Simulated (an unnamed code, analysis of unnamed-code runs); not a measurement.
# KAuF4 (I4/mcm): V_F, q = 0

One charge state (0) of a vacancy in KAuF4 (I4/mcm), run in a cell of 96 host atoms with 1 F taken out.

Method: plane-wave PAW DFT, PBEsol; relaxation and single points of a defect supercell, in the unnamed code.

**1. The starting structure**

The cell holds 95 atoms: 16 K, 16 Au and 63 F. Its edges and angles: a = 14.201 Å, b = 14.201 Å, c = 14.201 Å, α = 129.6°, β = 129.6°, γ = 74.1°. It derives from KAuF4 (space group I4/mcm). Nearest the centre at fractional (0.521, 0.271, 0.411): Au51 at 1.93 Å, F56 at 2.71 Å, K13 at 2.71 Å, K61 at 2.71 Å, F6 at 2.75 Å, Au87 at 3.20 Å, F95 at 3.21 Å, F67 at 3.21 Å.

The host's dielectric constants go in as inputs: (2.29, 2.29, 2.43) for the electrons alone, (4.58, 4.58, 4.68) with the ions, from a response run on this crystal (DFPT, PBEsol) at that run's own cell.

The cell's shortest repeat is 12.1 Å.

The total moment is held at 1 μB.

**2. Geometry, PBEsol**

Each atom starts 0.05 Å or so off its site in a random direction: a symmetric start keeps its symmetry, and would miss off-centre moves and Jahn–Teller distortions. Forces are taken at the zone centre alone. The electron count is odd, so at least one spin is unpaired; this run locks the moment at 1 μB.

q0_M1.relax_smeared/input.yaml reads:

```yaml
crystal:
  lattice:
    - [-3.02525009, 3.02525009, 5.66672842]
    - [3.02525009, -3.02525009, 5.66672842]
    - [3.02525009, 3.02525009, -5.66672842]
  atoms:
    - { symbol: K, position: [0.75, 0.75, 0.0] }
    - { symbol: K, position: [0.25, 0.25, 0.0] }
    - { symbol: Au, position: [0.0, 0.5, 0.5] }
    - { symbol: Au, position: [0.5, 0.0, 0.5] }
    - { symbol: F, position: [0.95868338, 0.45868338, 0.17846951] }
    - { symbol: F, position: [0.71978613, 0.21978613, 0.17846951] }
    - { symbol: F, position: [0.04131662, 0.54131662, 0.82153049] }
    - { symbol: F, position: [0.54131662, 0.71978613, 0.5] }
    - { symbol: F, position: [0.28021387, 0.78021387, 0.82153049] }
    - { symbol: F, position: [0.78021387, 0.95868338, 0.5] }
    - { symbol: F, position: [0.45868338, 0.28021387, 0.5] }
    - { symbol: F, position: [0.21978613, 0.04131662, 0.5] }
  supercell: [2, 2, 2]
  defects: [{ vacancy: 54 }]
basis:
  ecutwfc: 420
  xc_grid: 2
hamiltonian:
  xc: pbesol
kpoints:
  mp_grid: { grid: [1, 1, 1] }
magnetization:
  spin_polarized: true
  initial_magnetization: 1
  spin_locking: { lock_magnetization: hard }
scf:
  occupations: { method: fermi_dirac, width: 0.01 }
  max_iter: 80
output:
  forces: true
  charged_corrections: { epsilon: [2.29, 2.29, 2.43], static_epsilon: [4.58, 4.58, 4.68] }
relax:
  f_tol: 0.01
  max_steps: 80
  random_displacement: { amplitude: 0.05, seed: 7 }
checkpoint:
  write: "../q0_M1.relax_smeared.run"
  compress: false
  write_wavefunctions: true
  write_every: 100000
```

Run with:

```sh
$ dft run input.yaml --threads 4 --pin off --max-ram 15073MiB --backend cpu --events-out ev --progress --plain --runs-dir out
```

Numbers of over 12 decimals in the logs are rounded to 6 here.

The program printed:

```text
[... repeated set-up lines and file paths are left out, and long positions are rounded to six places ...]
Engine: dft, aarch64-unknown-linux-gnu
Pseudopotentials: kind: paw
Pseudopotential: K, paw, valence charge 9, recommended cutoff 420 eV (normal), K.paw
Pseudopotential: Au, paw, valence charge 19, recommended cutoff 420 eV (normal), Au.paw
Pseudopotential: F, paw, valence charge 7, recommended cutoff 420 eV (normal), F.paw
Functional definition: PBEsol
  exchange = pbesol_x
  correlation = pbesol_c
Crystal: 95 atoms, lattice volume = 1659.606 Å³
Basis set: ecut = 420 eV, 32397 PW (Γ), exchange–correlation on 192×192×192 points (8 copies of the dense FFT grid, shifted against one another)
Bands: 540, of which v1, the nominal top of the filled ones, is band 445 counted from 1 (444 counted from 0)
Symmetry: 1 space group operations
k-points: 1
Non-local potential: K, projectors of the file, l = 0: 3, l = 1: 2, l = 2: 2
Non-local potential: Au, projectors of the file, l = 0: 3, l = 1: 2, l = 2: 2, l = 3: 1
Non-local potential: F, projectors of the file, l = 0: 2, l = 1: 2, l = 2: 1
PAW form: soft (Blöchl's): semilocal exchange-correlation on the pseudo side does not see the compensation charge
PAW frozen core: K, regenerated for the run's functional, and the local potential with it (the file was generated under x = pbe(κ = 0.804, μ = 0.219515), c = pbe(β = 0.066725))
PAW frozen core: Au, regenerated for the run's functional, and the local potential with it (the file was generated under x = pbe(κ = 0.804, μ = 0.219515), c = pbe(β = 0.066725))
PAW frozen core: F, regenerated for the run's functional, and the local potential with it (the file was generated under x = pbe(κ = 0.804, μ = 0.219515), c = pbe(β = 0.066725))
PAW one-centre angular grid: K, 110 points (default); XC on 64 Gauss nodes
PAW one-centre angular grid: Au, 590 points (default); XC on 64 Gauss nodes
PAW one-centre angular grid: F, 110 points (default); XC on 64 Gauss nodes
Initial density: superposition of atomic densities (chi_scale 0.1, normalization cell, long waves kept (reshape's long-wave potential 0.26 eV rms))
Starting moments: Σ|m| = 1 μB on 95 of 95 sites
Initial wavefunctions: pseudopotential atomic-orbital guess
Functional: x = pbesol(κ = 0.804, μ = 0.123457), c = pbesol(β = 0.046)
SCF iter   1: F=—  HF=-282857.461018 eV  |F-HF|=—  |Δ(HF+E_count)|=         —  Δρ=5.92e-2 (↑5.91e-2 ↓5.92e-2)  dr2=1.88e2  dr2_m=9.94e-2  M=1.000 μB ∫|m|=1.075 μB  β_m=0.30  ethr=3.10e-3  ⟨swp⟩=6.0  Hψ=4072  notcnv=0  defer=142
preconditioner: auto → Resta (q_TF=auto, 2.459 Å⁻¹)  ε∞=4.4  [insulator: Δε(μ)=0.069 eV  Ē_g=13.316 eV  σ=0.010 eV  W_gap=0.94  n_scr=420 (ndim 8)  ℏωp=24.6 eV  f_vac=0.143  D(μ)=6.59/eV (n_scr^D=14)  ε∞_Penn≈4.4]
spin=Collinear: Resta preconditioning applied to the charge; magnetization (m = ρ↑ − ρ↓) channel mixes plain (no charge-response kernel on spin).
SCF iter   2: F=—  HF=-282814.930189 eV  |F-HF|=—  |Δ(HF+E_count)|=    4.25e1  Δρ=3.11e-2 (↑3.03e-2 ↓3.11e-2)  dr2=5.98e1  dr2_m=3.04e-1  M=1.000 μB ∫|m|=1.097 μB  β_m=0.43  ethr=3.10e-3  ⟨swp⟩=2.0  Hψ=1978  notcnv=0  defer=182
SCF iter   3: F=—  HF=-282794.590340 eV  |F-HF|=—  |Δ(HF+E_count)|=    2.03e1  Δρ=1.26e-2 (↑1.26e-2 ↓1.26e-2)  dr2=1.43e1  dr2_m=4.86e-2  M=1.000 μB ∫|m|=1.070 μB  β_m=0.56  ethr=3.10e-3  ⟨swp⟩=2.5  Hψ=2012  notcnv=0  defer=183
SCF iter   4: F=—  HF=-282788.364711 eV  |F-HF|=—  |Δ(HF+E_count)|=    6.23e0  Δρ=5.03e-3 (↑4.64e-3 ↓5.03e-3)  dr2=1.96e0  dr2_m=5.11e-3  M=1.000 μB ∫|m|=1.094 μB  β_m=0.64  ethr=1.61e-3  ⟨swp⟩=5.5  Hψ=2302  notcnv=0  defer=181
SCF iter   5: F=—  HF=-282787.864756 eV  |F-HF|=—  |Δ(HF+E_count)|=   5.00e-1  Δρ=3.10e-3 (↑2.66e-3 ↓3.10e-3)  dr2=5.69e-1  dr2_m=2.95e-3  M=1.000 μB ∫|m|=1.064 μB  β_m=0.69  ethr=2.20e-4  ⟨swp⟩=6.0  Hψ=2018  notcnv=0  defer=174
SCF iter   6: F=—  HF=-282787.780117 eV  |F-HF|=—  |Δ(HF+E_count)|=   8.46e-2  Δρ=8.28e-4 (↑7.97e-4 ↓8.28e-4)  dr2=4.21e-2  dr2_m=1.43e-4  M=1.000 μB ∫|m|=1.066 μB  β_m=0.71  ethr=6.40e-5  ⟨swp⟩=4.5  Hψ=1714  notcnv=0  defer=174
SCF iter   7: F=—  HF=-282787.796988 eV  |F-HF|=—  |Δ(HF+E_count)|=   1.69e-2  Δρ=3.81e-4 (↑3.81e-4 ↓3.73e-4)  dr2=8.07e-3  dr2_m=2.16e-5  M=1.000 μB ∫|m|=1.064 μB  β_m=0.79  ethr=4.74e-6  ⟨swp⟩=3.0  Hψ=1953  notcnv=0  defer=174
SCF iter   8: F=—  HF=-282787.805473 eV  |F-HF|=—  |Δ(HF+E_count)|=   8.48e-3  Δρ=3.00e-4 (↑2.93e-4 ↓3.00e-4)  dr2=4.23e-3  dr2_m=4.34e-6  M=1.000 μB ∫|m|=1.064 μB  β_m=0.67  ethr=9.08e-7  ⟨swp⟩=3.0  Hψ=1655  notcnv=0  defer=174
SCF iter   9: F=—  HF=-282787.805805 eV  |F-HF|=—  |Δ(HF+E_count)|=   3.32e-4  Δρ=7.04e-5 (↑6.99e-5 ↓7.04e-5)  dr2=3.52e-4  dr2_m=2.47e-7  M=1.000 μB ∫|m|=1.064 μB  β_m=0.79  ethr=4.76e-7  ⟨swp⟩=2.0  Hψ=1645  notcnv=0  defer=174
SCF iter  10: F=—  HF=-282787.809513 eV  |F-HF|=—  |Δ(HF+E_count)|=   3.71e-3  Δρ=3.09e-5 (↑3.09e-5 ↓3.08e-5)  dr2=7.27e-5  dr2_m=2.90e-7  M=1.000 μB ∫|m|=1.064 μB  β_m=0.76  ethr=3.96e-8  ⟨swp⟩=2.0  Hψ=1687  notcnv=0  defer=174
SCF iter  11: F=—  HF=-282787.809577 eV  |F-HF|=—  |Δ(HF+E_count)|=   6.49e-5  Δρ=2.15e-5 (↑2.15e-5 ↓2.15e-5)  dr2=2.68e-5  dr2_m=5.05e-9  M=1.000 μB ∫|m|=1.064 μB  β_m=0.71  ethr=8.18e-9  ⟨swp⟩=2.0  Hψ=1765  notcnv=0  defer=174
SCF iter  12: F=—  HF=-282787.809590 eV  |F-HF|=—  |Δ(HF+E_count)|=   1.23e-5  Δρ=9.08e-6 (↑9.07e-6 ↓9.08e-6)  dr2=5.30e-6  dr2_m=1.59e-9  M=1.000 μB ∫|m|=1.064 μB  β_m=0.68  ethr=3.02e-9  ⟨swp⟩=2.0  Hψ=1623  notcnv=0  defer=174
SCF iter  13: F=-282787.809593 eV  HF=-282787.809592 eV  |F-HF|=8.20e-7  |Δ(HF+E_count)|=   2.29e-6  Δρ=2.86e-6 (↑2.86e-6 ↓2.81e-6)  dr2=8.12e-7  dr2_m=9.63e-10  M=1.000 μB ∫|m|=1.063 μB  ethr=2.81e-10  ⟨swp⟩=3.0  Hψ=2618  notcnv=0
SCF 1 converged in 13 iterations: F = -282787.809593 eV  dr2 = 8.12e-7
  greatest PAW one-centre occupation: 1.001 electrons in one spin orbital (limit 2), on the Au atom at site 86 (counted from 0), in its partial waves of l = 0
relax step   1: F+E_penalty+E_count = -282787.80959293 eV  Δ(F+E_penalty+E_count) = +0.000e0 eV  max|allowed force component| = 3.950e0 eV/Å  Δτ_max = 0.0000 Å  (13 SCF iters, dr2 threshold 2.50e-6 eV, accepted)
[... the SCF cycles and remarks between the steps are left out from here to the last step ...]
relax step   2: F+E_penalty+E_count = -282789.53775660 eV  Δ(F+E_penalty+E_count) = -1.728e0 eV  max|allowed force component| = 1.062e0 eV/Å  Δτ_max = 0.1770 Å  (8 SCF iters, dr2 threshold 1.00e-4 eV, accepted)
relax step   3: F+E_penalty+E_count = -282789.71470018 eV  Δ(F+E_penalty+E_count) = -1.769e-1 eV  max|allowed force component| = 1.645e-1 eV/Å  Δτ_max = 0.1477 Å  (7 SCF iters, dr2 threshold 7.05e-5 eV, accepted)
relax step   4: F+E_penalty+E_count = -282789.68932215 eV  Δ(F+E_penalty+E_count) = +2.538e-2 eV  max|allowed force component| = 2.475e-1 eV/Å  Δτ_max = 0.2000 Å  (9 SCF iters, dr2 threshold 1.69e-6 eV, rejected (line search))
relax step   5: F+E_penalty+E_count = -282789.73007946 eV  Δ(F+E_penalty+E_count) = -1.538e-2 eV  max|allowed force component| = 5.732e-2 eV/Å  Δτ_max = 0.0578 Å  (11 SCF iters, accepted)
relax step   6: F+E_penalty+E_count = -282789.73256555 eV  Δ(F+E_penalty+E_count) = -2.486e-3 eV  max|allowed force component| = 2.452e-2 eV/Å  Δτ_max = 0.0224 Å  (8 SCF iters, dr2 threshold 2.05e-7 eV, accepted)
SCF iter   1: F=—  HF=-282789.731124 eV  |F-HF|=—  |Δ(HF+E_count)|=         —  Δρ=5.86e-4 (↑5.59e-4 ↓5.86e-4)  dr2=5.24e-3  dr2_m=1.26e-4  M=1.000 μB ∫|m|=1.067 μB  β_m=0.30  ethr=7.65e-6  ⟨swp⟩=4.5  Hψ=2443  notcnv=0  defer=172
SCF iter   2: F=—  HF=-282789.730234 eV  |F-HF|=—  |Δ(HF+E_count)|=   8.90e-4  Δρ=3.94e-4 (↑3.75e-4 ↓3.94e-4)  dr2=2.14e-3  dr2_m=6.43e-5  M=1.000 μB ∫|m|=1.067 μB  β_m=0.56  ethr=5.89e-7  ⟨swp⟩=2.0  Hψ=1244  notcnv=0  defer=172
SCF iter   3: F=—  HF=-282789.729839 eV  |F-HF|=—  |Δ(HF+E_count)|=   3.95e-4  Δρ=7.75e-5 (↑7.34e-5 ↓7.75e-5)  dr2=1.76e-4  dr2_m=2.25e-6  M=1.000 μB ∫|m|=1.067 μB  β_m=0.51  ethr=2.41e-7  ⟨swp⟩=2.0  Hψ=1766  notcnv=0  defer=172
SCF iter   4: F=—  HF=-282789.729819 eV  |F-HF|=—  |Δ(HF+E_count)|=   1.96e-5  Δρ=2.56e-5 (↑2.42e-5 ↓2.56e-5)  dr2=1.52e-5  dr2_m=3.44e-7  M=1.000 μB ∫|m|=1.067 μB  β_m=0.70  ethr=1.98e-8  ⟨swp⟩=2.0  Hψ=1617  notcnv=0  defer=172
SCF iter   5: F=—  HF=-282789.733089 eV  |F-HF|=—  |Δ(HF+E_count)|=   3.27e-3  Δρ=5.67e-6 (↑5.52e-6 ↓5.67e-6)  dr2=1.74e-6  dr2_m=4.48e-9  M=1.000 μB ∫|m|=1.067 μB  β_m=0.70  ethr=1.71e-9  ⟨swp⟩=2.0  Hψ=1675  notcnv=0  defer=172
SCF iter   6: F=—  HF=-282789.733089 eV  |F-HF|=—  |Δ(HF+E_count)|=   9.07e-8  Δρ=2.91e-6 (↑2.90e-6 ↓2.91e-6)  dr2=5.34e-7  dr2_m=1.23e-9  M=1.000 μB ∫|m|=1.067 μB  β_m=0.71  ethr=1.96e-10  ⟨swp⟩=2.0  Hψ=1635  notcnv=0  defer=172
SCF iter   7: F=—  HF=-282789.733089 eV  |F-HF|=—  |Δ(HF+E_count)|=   8.56e-8  Δρ=1.27e-6 (↑1.18e-6 ↓1.27e-6)  dr2=1.08e-7  dr2_m=4.24e-10  M=1.000 μB ∫|m|=1.067 μB  β_m=0.72  ethr=6.00e-11  ⟨swp⟩=2.0  Hψ=1627  notcnv=0  defer=172
SCF iter   8: F=-282789.733089 eV  HF=-282789.733089 eV  |F-HF|=2.56e-9  |Δ(HF+E_count)|=   4.28e-8  Δρ=6.58e-7 (↑6.58e-7 ↓6.54e-7)  dr2=2.45e-8  dr2_m=5.11e-11  M=1.000 μB ∫|m|=1.067 μB  ethr=1.12e-11  ⟨swp⟩=3.0  Hψ=2560  notcnv=0
SCF 7 converged in 8 iterations: F = -282789.733089 eV  dr2 = 2.45e-8
relax step   7: F+E_penalty+E_count = -282789.73308890 eV  Δ(F+E_penalty+E_count) = -5.234e-4 eV  max|allowed force component| = 7.847e-3 eV/Å  Δτ_max = 0.0083 Å  (8 SCF iters, accepted)
NSCF: frozen V_eff on 1 k-points
the band table was solved once a step of the walk had ended and its energy, with any forces and stress, was formed, with the checks that follow a solve (3842 applications of the Hamiltonian). They found nothing against the state; [...]
SCF converged after 8 iterations
Stability checked in part: among states of this total moment the steps that led to this state did not find it unstable. No probe was made; neither looks for a lower state of another moment (fixed_total_moment; see scf.lower_state_search)
Magnetization: 1.0000 μB (445.0000 up, 444.0000 down)
Absolute magnetization: 1.0632 μB (∫|ρ↑−ρ↓|, with the PAW one-centre terms)
Spin contamination: 0.0016 ħ² per cell (⟨S²⟩ above its minimum at these occupations)
Per-site moments (μB) at R_I (Å): [(0.000742732, 1.071116), (0.000148577, 1.088226), (5.010939478491163e-5, 0.795386), [... 92 left out ...]
Free energy (F): -282789.733089 eV
Harris-Foulkes:  -282789.733089 eV  (|F-HF|=2.56e-9)
Internal energy: -282789.733089 eV  (E = F + TS)
E sigma→0 (E₀):  -282789.733089 eV
Fermi energy:    3.890094 (↑ 4.222284, ↓ 3.670088) eV
--- Per-component energies (eV) ---
  E_band       = -12294.320837
  E_kinetic    = 26588.705510
  E_local      = -103607.576144  (includes V_loc(G=0)·N_el)
  E_nonlocal   = 6107.918058
  E_hartree    = 41150.847443
  E_xc         = -10657.957322
  E_vxc        = -13323.275124  (∫ρ·V_xc dr)
  E_paw        = -177393.810868  (= ΣΔE_a)
  E_vpaw       = -10361.932942  (= ΣTr[D̂ρ^β])
  E_aug_tail   = 0.143344  (compensation charges beyond the density's cutoff)
  E_ewald      = -64987.354824
  E_core_change = 9.351714  (= ΣΔE_core)
  E_smearing   = -0.000000  (= −TS)
  E_closure    = -0.000000  (closes the sum)
  Σ components = -282789.733089   (vs F -282789.733089, Δ=0.00e0)
--- Forces (eV/Å), atoms counted from 1 ---
  atom   1  K      0.00065414    -0.00016833     0.00017487
  atom   2  K      0.00003289     0.00020479    -0.00052155
  [... 3 atoms left out ...]
  atom   6  F      0.00256392     0.00244840     0.00197900
  [... 1 atom left out ...]
  atom   8  F      0.00020741    -0.00040912     0.00006760
  [... 4 atoms left out ...]
  atom  13  K     -0.00101733    -0.00297143    -0.00053376
  [... 37 atoms left out ...]
  atom  51  Au     0.00066255     0.00093083    -0.00784594
  [... 4 atoms left out ...]
  atom  56  F     -0.00151535    -0.00148787    -0.00228528
  [... 2 atoms left out ...]
  atom  59  F     -0.00060198     0.00068709    -0.00057497
  [... 1 atom left out ...]
  atom  61  K     -0.00272487    -0.00034797    -0.00025538
  [... 5 atoms left out ...]
  atom  67  F      0.00073422     0.00174530     0.00071073
  [... 19 atoms left out ...]
  atom  87  Au    -0.00085695    -0.00083973    -0.00349510
  [... 7 atoms left out ...]
  atom  95  F      0.00091892     0.00094499     0.00058660
  max |Σ_I F_I| component: 1.09e-4 eV/Å
--- Band table (eV) ---
  k-point 0 ↑: bands = ["-102.3882", "-102.3089", "-102.3039", "-102.2878", [... 532 left out ...] "13.5736", "13.5793", "13.5920", "13.6703"]
  k-point 0 ↓: bands = ["-102.3880", "-102.3089", "-102.3036", "-102.2878", [... 532 left out ...] "13.5772", "13.5791", "13.5998", "13.6724"]
--- Relaxed structure (7 steps of the walk, 6 accepted, 0 SCFs on fresh bases) ---
  F+E_penalty+E_count = -282789.73308890 eV   max|allowed force component| = 7.847e-3 eV/Å
  atoms:
    - { symbol: K, position: [0.375370, 0.372901, -0.000764] }
    - { symbol: K, position: [0.127640, 0.126128, 0.001359] }
    [... 3 atoms left out ...]
    - { symbol: F, position: [0.355111, 0.105677, 0.085421] }
    [... 1 atom left out ...]
    - { symbol: F, position: [0.276710, 0.362909, 0.258674] }
    [... 4 atoms left out ...]
    - { symbol: K, position: [0.366153, 0.381156, 0.504111] }
    [... 37 atoms left out ...]
    - { symbol: Au, position: [0.497360, 0.247891, 0.245803] }
    [... 4 atoms left out ...]
    - { symbol: F, position: [0.641370, 0.391861, 0.422751] }
    [... 2 atoms left out ...]
    - { symbol: F, position: [0.612335, 0.027493, 0.258682] }
    [... 1 atom left out ...]
    - { symbol: K, position: [0.630575, 0.116644, 0.504048] }
    [... 5 atoms left out ...]
    - { symbol: F, position: [0.763346, 0.353789, 0.737374] }
    [... 19 atoms left out ...]
    - { symbol: Au, position: [0.747852, 0.498397, 0.746534] }
    [... 7 atoms left out ...]
    - { symbol: F, position: [0.603267, 0.514099, 0.737471] }
```

Elapsed: 6.2 min, on 4 threads of Arm Neoverse V1, shared host; peak memory 5.1 GiB; 24 min of CPU time.

The steps of the relaxation:

| step | energy less that of the first step (eV) | largest force component (eV/Å) |
| --- | --- | --- |
| 1 | 0.0000 | 3.9497 |
| 2 | -1.7282 | 1.0621 |
| 3 | -1.9051 | 0.1645 |
| 4 | -1.8797 | 0.2475 |
| 5 | -1.9205 | 0.0573 |
| 6 | -1.9230 | 0.0245 |
| 7 | -1.9235 | 0.0078 |

Relaxation step 4 was tried and not accepted.

The atoms that moved most (Å, from the sites as typed, ahead of the random displacement, the mean shift of all atoms taken out):

```csv
atom,dx,dy,dz,length
F5,-0.118,-0.118,0.086,0.188
K61,-0.064,0.111,-0.077,0.150
K13,0.112,-0.063,-0.077,0.150
F56,0.072,0.072,-0.101,0.144
F67,-0.073,-0.081,-0.009,0.109
F95,-0.079,-0.074,-0.007,0.108
F59,0.075,0.029,0.007,0.081
F8,0.030,0.073,0.005,0.080
```

The largest force component ends at 0.0078 eV/Å, within the tolerance of 0.01 eV/Å. The energy fell by 1.92 eV, counted from the randomly displaced start.

The atoms nearest to the centre after the run:

```
atom  distance (Å)
Au51         1.951
 F56         2.608
  F6         2.784
 K61         2.857
 K13         2.864
 F67         3.110
 F95         3.116
 F59         3.147
  F8         3.157
Au87         3.175
```

(Part 1 of 2 ends here.)

[Logs are printed without paths, hosts, clocks, repeated set-up lines and the standing remarks that a program may print on its own settings, such as how far it seeks lower states.]

[Hosts, paths, dates, database ids (printed as entryN), source tags and the programs' standing remarks are cut or masked in the printed files.]

[A defect's name tells the site on which it was built; relaxed atoms can leave that site.]

[For some hosts the program warned that the k-mesh of the response run may be too coarse for force constants and the static dielectric constant; such warnings are not shown here.]
